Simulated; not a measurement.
# What CsPbBr3 (Pm-3m) distorts into, part 2 of 3

Aim: this structure of CsPbBr3 (Pm-3m) is to be tested for unstable modes, and one is followed downhill.

DFT PBEsol, scalar-relativistic, plane waves, PAW; PAW set soft_1.

So far. Step 4 (The mode frozen in, largest atomic shift 0.22 Å): The run ends at a pressure of 0.07 GPa, with forces up to 0.011 eV/Å.

### 5. Energy along the mode, all amplitudes (two of the runs are shown above)

An imaginary frequency means negative curvature, so the energy should fall and then rise again as anharmonic terms take over.

Numbers from this step:

| Quantity | Value |
| --- | --- |
| depth at the lowest point sampled | 0.686 meV/atom |
| largest atomic shift at that point | 0.22 Å |

Table of energy from the parent by largest atomic shift:

| largest atomic shift (Å) | energy from the parent (meV/atom) |
| --- | --- |
| 0.000 | 0 |
| 0.040 | -0.035 |
| 0.080 | -0.134 |
| 0.140 | -0.369 |
| 0.220 | -0.686 |
| 0.320 | -0.578 |
| 0.450 | 1.93 |
| 0.600 | 11.4 |

Displacement at unit largest shift by atom:

| atom | x (Å) | y (Å) | z (Å) | size |
| --- | --- | --- | --- | --- |
| Cs1 | 0.00 | -1.00 | 0.00 | 1.00 |
| Pb2 | 0.00 | 0.10 | 0.00 | 0.10 |
| Br3 | 0.00 | 0.63 | 0.00 | 0.63 |
| Br4 | 0.00 | 0.14 | 0.00 | 0.14 |
| Br5 | 0.00 | 0.63 | 0.00 | 0.63 |

The lowest of the steps tried is at 0.22 Å, 0.686 meV/atom below the parent; the bottom of the well need not coincide with a step.

### 6. Relaxing from the distorted cell

Starting from the lowest point found, all atoms and the cell are let go, so that strain and other modes of the same symmetry can join in.

Input file input.yaml:

```yaml
crystal:
  lattice:
    - [5.8712043682, 0.0, 0.0]
    - [0.0, 5.8712043682, 0.0]
    - [0.0, 0.0, 5.8712043682]
  atoms:
    - { symbol: Cs, position: [0.0, -0.0374710172, 0.0] }
    - { symbol: Pb, position: [0.5, 0.5036857476, 0.5] }
    - { symbol: Br, position: [0.0, 0.5236753973, 0.5] }
    - { symbol: Br, position: [0.5, 0.0054177223, 0.5] }
    - { symbol: Br, position: [0.5, 0.5236753973, 0.0] }
kpoints:
  mp_grid: { grid: [10, 10, 10] }
hamiltonian:
  xc: pbesol
  pseudopotentials: { kind: paw, paw: { folder: soft_1 }, xc_functional: pbe }
scf:
  occupations: { method: fixed }
output:
  forces: true
  stress: true
  eigenvalues: true
relax:
  adjacent_minimum: "off"
  f_tol: 0.002
  max_steps: 120
  cell: { stress_tol: 0.03 }
```

On the command line:

```console
dft run input.yaml --threads 4 --pin off --max-ram 10240MiB --backend cpu --events-out ev --progress --plain --runs-dir out
```

Numbers of over 12 decimals in the logs are rounded to 6 here.

Output:

```text
[...]
Crystal: 5 atoms, lattice volume = 202.387 Å³
Basis set: ecut = 420 eV, 3911 PW (Γ), exchange–correlation on 80×80×80 points (8 copies of the dense FFT grid, shifted against one another)
Bands: 27, of which v1, the nominal top of the filled ones, is band 22 counted from 1 (21 counted from 0)
Symmetry: 8 space group operations
[...]
k-points: 126 of 1000 (time reversal used)
[...]
SCF iter   1: F=—  HF=-25559.948168 eV  |F-HF|=—  |Δ(HF+E_count)|=         —  Δρ=1.97e-2  dr2=2.11e0  ethr=3.10e-3  ⟨swp⟩=4.9  Hψ=14313  notcnv=0  defer=212
[...]
SCF iter   8: F=-25558.874299 eV  HF=-25558.874299 eV  |F-HF|=2.71e-8  |Δ(HF+E_count)|=   2.51e-7  Δρ=2.45e-6  dr2=1.98e-8  ethr=2.27e-10  ⟨swp⟩=13.7  Hψ=22255  notcnv=0
SCF 1 converged in 8 iterations: F = -25558.874299 eV  dr2 = 1.98e-8
[...]
relax step   1: F+E_penalty+E_count = -25558.87429920 eV  Δ(F+E_penalty+E_count) = +0.000e0 eV  max|allowed force component| = 1.129e-2 eV/Å  Δτ_max = 0.0000 Å  P = +0.067 GPa  Ω = 202.387 Å³  (8 SCF iters, dr2 threshold 1.00e-7 eV, accepted)
Crystal: 5 atoms, lattice volume = 202.785 Å³
[...]
iter 1 solved again at ethr=1.66e-7 eV; its pass at ethr=3.10e-3 eV (dr2=7.33e-5 eV) is discarded
[...]
SCF iter   4: F=-25558.874538 eV  HF=-25558.874538 eV  |F-HF|=7.99e-9  |Δ(HF+E_count)|=   4.12e-8  Δρ=3.16e-6  dr2=4.41e-8  ethr=1.05e-10  ⟨swp⟩=9.4  Hψ=22337  notcnv=0
SCF 2 converged in 4 iterations: F = -25558.874538 eV  dr2 = 4.41e-8
relax step   2: F+E_penalty+E_count = -25558.87453787 eV  Δ(F+E_penalty+E_count) = -2.387e-4 eV  max|allowed force component| = 1.138e-2 eV/Å  Δτ_max = 0.0047 Å  P = +0.028 GPa  Ω = 202.785 Å³  energy of the carried Pulay correction = -2.254e-5 eV  (4 SCF iters, dr2 threshold 4.61e-8 eV, accepted)
Crystal: 5 atoms, lattice volume = 203.203 Å³
[...]
SCF iter   6: F=-25558.874750 eV  HF=-25558.874750 eV  |F-HF|=2.28e-9  |Δ(HF+E_count)|=   4.37e-8  Δρ=7.13e-7  dr2=1.70e-9  ethr=2.00e-11  ⟨swp⟩=11.5  Hψ=20116  notcnv=0
SCF 3 converged in 6 iterations: F = -25558.874750 eV  dr2 = 1.70e-9
relax step   3: F+E_penalty+E_count = -25558.87475021 eV  Δ(F+E_penalty+E_count) = -2.123e-4 eV  max|allowed force component| = 9.934e-3 eV/Å  Δτ_max = 0.0146 Å  P = -0.006 GPa  Ω = 203.203 Å³  energy of the carried Pulay correction = -4.615e-5 eV  (6 SCF iters, dr2 threshold 8.81e-9 eV, accepted)
[...]
relax step   4: F+E_penalty+E_count = -25558.87512122 eV  Δ(F+E_penalty+E_count) = -3.710e-4 eV  max|allowed force component| = 6.007e-3 eV/Å  Δτ_max = 0.0332 Å  P = -0.004 GPa  Ω = 203.414 Å³  energy of the carried Pulay correction = -5.802e-5 eV  (6 SCF iters, dr2 threshold 6.17e-9 eV, accepted)
[...]
relax step   5: F+E_penalty+E_count = -25558.87511702 eV  Δ(F+E_penalty+E_count) = +4.198e-6 eV  max|allowed force component| = 7.741e-3 eV/Å  Δτ_max = 0.0281 Å  P = +0.026 GPa  Ω = 203.352 Å³  energy of the carried Pulay correction = -5.455e-5 eV  (6 SCF iters, dr2 threshold 2.26e-9 eV, rejected (line search))
[...]
relax step   6: F+E_penalty+E_count = -25558.87519072 eV  Δ(F+E_penalty+E_count) = -6.951e-5 eV  max|allowed force component| = 2.397e-3 eV/Å  Δτ_max = 0.0140 Å  P = -0.000 GPa  Ω = 203.487 Å³  energy of the carried Pulay correction = -6.213e-5 eV  (8 SCF iters, accepted)
[...]
relax step   7: F+E_penalty+E_count = -25558.87520002 eV  Δ(F+E_penalty+E_count) = -9.299e-6 eV  max|allowed force component| = 2.346e-4 eV/Å  Δτ_max = 0.0108 Å  P = -0.000 GPa  Ω = 203.572 Å³  energy of the carried Pulay correction = -6.691e-5 eV  (6 SCF iters, dr2 threshold 3.59e-10 eV, accepted)
[...]
SCF iter   1: F=—  HF=-25558.875284 eV  |F-HF|=—  |Δ(HF+E_count)|=         —  Δρ=6.75e-6  dr2=9.20e-9  ethr=1.67e-7  ⟨swp⟩=3.0  Hψ=24188  notcnv=0  defer=375
eigensolver tolerance schedule: the retry pair's looser diagonalisation over-reported the residual by 8002.92 of it (diagonalisation noise at 0.76 of the residual, at the tolerance the schedule requests for it); recorded, not acted on — ethr = c·dr2/N_el stays at c = 1.0e-1
[...]
SCF iter   2: F=—  HF=-25558.875267 eV  |F-HF|=—  |Δ(HF+E_count)|=   1.67e-5  Δρ=3.57e-6  dr2=2.49e-9  ethr=2.09e-11  ⟨swp⟩=3.0  Hψ=8606  notcnv=0  defer=357
[...]
SCF iter   4: F=-25558.875267 eV  HF=-25558.875267 eV  |F-HF|=1.67e-10  |Δ(HF+E_count)|=   2.56e-9  Δρ=9.57e-8  dr2=7.75e-12  ethr=1.00e-12  ⟨swp⟩=13.4  Hψ=26309  notcnv=0
SCF 8 converged in 4 iterations: F = -25558.875267 eV  dr2 = 7.75e-12
relax step   8: F+E_penalty+E_count = -25558.87526734 eV  Δ(F+E_penalty+E_count) = -6.732e-5 eV  max|allowed force component| = 2.354e-4 eV/Å  Δτ_max = 0.0000 Å  P = -0.000 GPa  Ω = 203.572 Å³  stress off target by 2.30e-4 GPa  SCF on the basis re-selected at this cell (its energy is not comparable with the rows above)  (4 SCF iters)
basis re-selected at this cell: Δ(F+E_penalty+E_count) = -6.732e-5 eV, ΔP = +0.000 GPa vs the last step (what re-selecting the basis moved, of the pressure what is left beyond the Pulay correction that the steps carried, after the strain that the cell walked since its last selection, with what the two solves' SCF thresholds leave and, on support functions, any second-order correction that the steps lacked; it is no m [...]
SCF converged after 4 iterations
Free energy (F): -25558.875267 eV
[...]
Internal energy: -25558.875267 eV  (E = F + TS)
E sigma→0 (E₀):  -25558.875267 eV
Fermi energy:    3.566273 eV
[...]
--- Forces (eV/Å), atoms counted from 1 ---
  atom   1  Cs     0.00000000     0.00022639     0.00000000
  atom   2  Pb     0.00000000     0.00006445     0.00000000
  atom   3  Br    -0.00000000    -0.00023563     0.00000000
  atom   4  Br    -0.00000000     0.00017926    -0.00000000
  atom   5  Br    -0.00000000    -0.00023563    -0.00000000
  max |Σ_I F_I| component: 1.15e-6 eV/Å
--- Stress (GPa, compression-positive) ---
       -0.000122       0.000000       0.000000
       -0.000000       0.000230       0.000000
        0.000000       0.000000      -0.000122
  P = ⅓ Tr σ = -0.0000 GPa (-0.000 kbar)
--- Band table (eV; the first three rows and the last of 126) ---
  k-point 0: bands = [... 18 lower, 1.5072, 1.6345, 1.6599, 1.6599, 6.6208, 7.8308, 7.8514, 8.4406, ... 1 higher]
  k-point 1: bands = [... 18 lower, 1.5035, 1.6099, 1.6506, 1.6670, 6.7209, 7.8587, 7.9196, 8.4974, ... 1 higher]
  k-point 2: bands = [... 18 lower, 1.4931, 1.5816, 1.6278, 1.6742, 6.9975, 7.9192, 8.1266, 8.3534, ... 1 higher]
  k-point 125: bands = [... 18 lower, 1.9653, 2.0200, 2.0200, 3.5663, 5.1275, 5.1275, 5.1801, 8.1164, ... 1 higher]
--- Relaxed structure (7 steps of the walk, 6 accepted, 1 SCFs on fresh bases) ---
  F+E_penalty+E_count = -25558.87526734 eV   max|allowed force component| = 2.354e-4 eV/Å   (the final SCF, on the basis selected at the relaxed cell)
  cell:  # Å, volume = 203.5715 Å³
    - [5.875941, 0, 0]
    - [0, 5.896065, 0.0]
    - [0, 0.0, 5.875941]
  atoms:
    - { symbol: Cs, position: [0, -0.050646, 0.0] }
    - { symbol: Pb, position: [0.5, 0.505062, 0.5] }
    - { symbol: Br, position: [0, 0.528630, 0.5] }
    - { symbol: Br, position: [0.5, 0.00730756, 0.5] }
    - { symbol: Br, position: [0.5, 0.528630, 0.0] }
```

Run time: 2.7 min. Hardware: 4 threads of Arm Neoverse V1, shared host; peak memory 0.9 GiB; 10 min of CPU time.

The steps of the relaxation:

| step | energy less that of the first step (eV) | largest force component (eV/Å) | pressure (GPa) | volume (Å³) |
| --- | --- | --- | --- | --- |
| 1 | 0.0000 | 0.0113 | 0.07 | 202.39 |
| 2 | -0.0002 | 0.0114 | 0.03 | 202.78 |
| 3 | -0.0005 | 0.0099 | -0.01 | 203.20 |
| 4 | -0.0008 | 0.0060 | 0.00 | 203.41 |
| 5 | -0.0008 | 0.0077 | 0.03 | 203.35 |
| 6 | -0.0009 | 0.0024 | 0.00 | 203.49 |
| 7 | -0.0009 | 0.0002 | 0.00 | 203.57 |
| 8* | -0.0010 | 0.0002 | 0.00 | 203.57 |

Relaxation steps marked * repeat the geometry before them on a plane-wave basis chosen anew for their cell, so energy and pressure can jump there. Relaxation step 5 was tried and not accepted.

Forces are held to the 8 operations that the run works with; a distortion that breaks them can't arise in this run.

| conventional cell, symmetrised | before | after | change |
| --- | --- | --- | --- |
| a (Å) | 5.871 | 5.876 | +0.1 % |
| b (Å) | 5.871 | 5.876 | +0.1 % |
| c (Å) | 5.871 | 5.896 | +0.4 % |
| volume (Å³/atom) | 40.48 | 40.71 | +0.6 % |

The atoms that moved most (Å, as changes of fractional coordinates times the final cell):

| atom | dx | dy | dz | length |
| --- | --- | --- | --- | --- |
| Cs1 | 0.000 | -0.078 | 0.000 | 0.078 |
| Br3 | 0.000 | 0.029 | 0.000 | 0.029 |
| Br5 | 0.000 | 0.029 | 0.000 | 0.029 |
| Br4 | 0.000 | 0.011 | 0.000 | 0.011 |
| Pb2 | 0.000 | 0.008 | 0.000 | 0.008 |

The relaxed structure:

```xyz
5
Lattice="5.8759 0.0000 0.0000 0.0000 5.8961 0.0000 0.0000 0.0000 5.8759" Properties=species:S:1:pos:R:3 pbc="T T T"
Cs    0.0000   -0.2986    0.0000
Pb    2.9380    2.9779    2.9380
Br    0.0000    3.1168    2.9380
Br    2.9380    0.0431    2.9380
Br    2.9380    3.1168    0.0000
```

Numbers from this step:

* pressure: -4.36e-6 GPa
* gap on the k-mesh: 1.561 eV
* volume per atom: 40.71 Å³

The distorted start has space group P4mm; the relaxation ends in P4mm.

### 7. The new phase in its own primitive cell

The relaxed structure is symmetrised, reduced to its primitive cell and relaxed tightly, as its phonons need.

input.yaml, the sections that differ from step 6:

```yaml
crystal:
  lattice:
    - [5.8759406064, 0.0, 0.0]
    - [0.0, 5.8759406064, 0.0]
    - [0.0, 0.0, 5.89606462]
  atoms:
    - { symbol: Cs, position: [0.0, 0.0, 0.0506459962] }
    - { symbol: Pb, position: [0.5, 0.5, 0.4949377698] }
    - { symbol: Br, position: [0.0, 0.5, 0.4713702734] }
    - { symbol: Br, position: [0.5, 0.5, 0.9926924399] }
    - { symbol: Br, position: [0.5, 0.0, 0.4713702734] }
kpoints:
  mp_grid: { grid: [8, 8, 8] }
relax:
  adjacent_minimum: "off"
  f_tol: 0.001
  max_steps: 60
  cell: { stress_tol: 0.01 }
# hamiltonian, scf, output: as in step 6
```

Output:

```text
[...]
Crystal: 5 atoms, lattice volume = 203.572 Å³
Basis set: ecut = 420 eV, 3911 PW (Γ), exchange–correlation on 80×80×80 points (8 copies of the dense FFT grid, shifted against one another)
Bands: 27, of which v1, the nominal top of the filled ones, is band 22 counted from 1 (21 counted from 0)
Symmetry: 8 space group operations
[...]
k-points: 75 of 512 (time reversal used)
[...]
cell:  # Å, volume = 203.5715 Å³
    - [5.8759406064, 0.0, 0.0]
    - [0.0, 5.8759406064, 0.0]
    - [0.0, 0.0, 5.89606462]
  atoms:
    - { symbol: Cs, position: [0.0, 0.0, 0.0506459962] }
    - { symbol: Pb, position: [0.5, 0.5, 0.494938] }
    - { symbol: Br, position: [0.0, 0.5, 0.4713702734] }
    - { symbol: Br, position: [0.5, 0.5, 0.992692] }
    - { symbol: Br, position: [0.5, 0.0, 0.4713702734] }
[key lines of the parts left out:]
SCF converged after 6 iterations
Free energy (F): -25558.874936 eV
Fermi energy:    3.566297 eV
P = ⅓ Tr σ = 0.0021 GPa (0.021 kbar)
```

It took 27 s on 4 threads; peak memory 0.69 GiB.

Little changed from the start: no atom moved by 0.005 Å and no cell edge by 0.1 %.

Numbers from this step:

```yaml
pressure: 0.002064 GPa
direct_gap_on_mesh: 1.561 eV
```

The largest force component left is 0.34 meV/Å and the pressure is 0.002 GPa, within the tolerances set. The cell now holds 40.71 Å³/atom.

[end of part 2 of 3]

[Logs are printed without paths, hosts, clocks, repeated set-up lines and the standing remarks that a program may print on its own settings, such as how far it seeks lower states.]

[Hosts, paths, dates, database ids (printed as entryN), source tags and the programs' standing remarks are cut or masked in the printed files.]
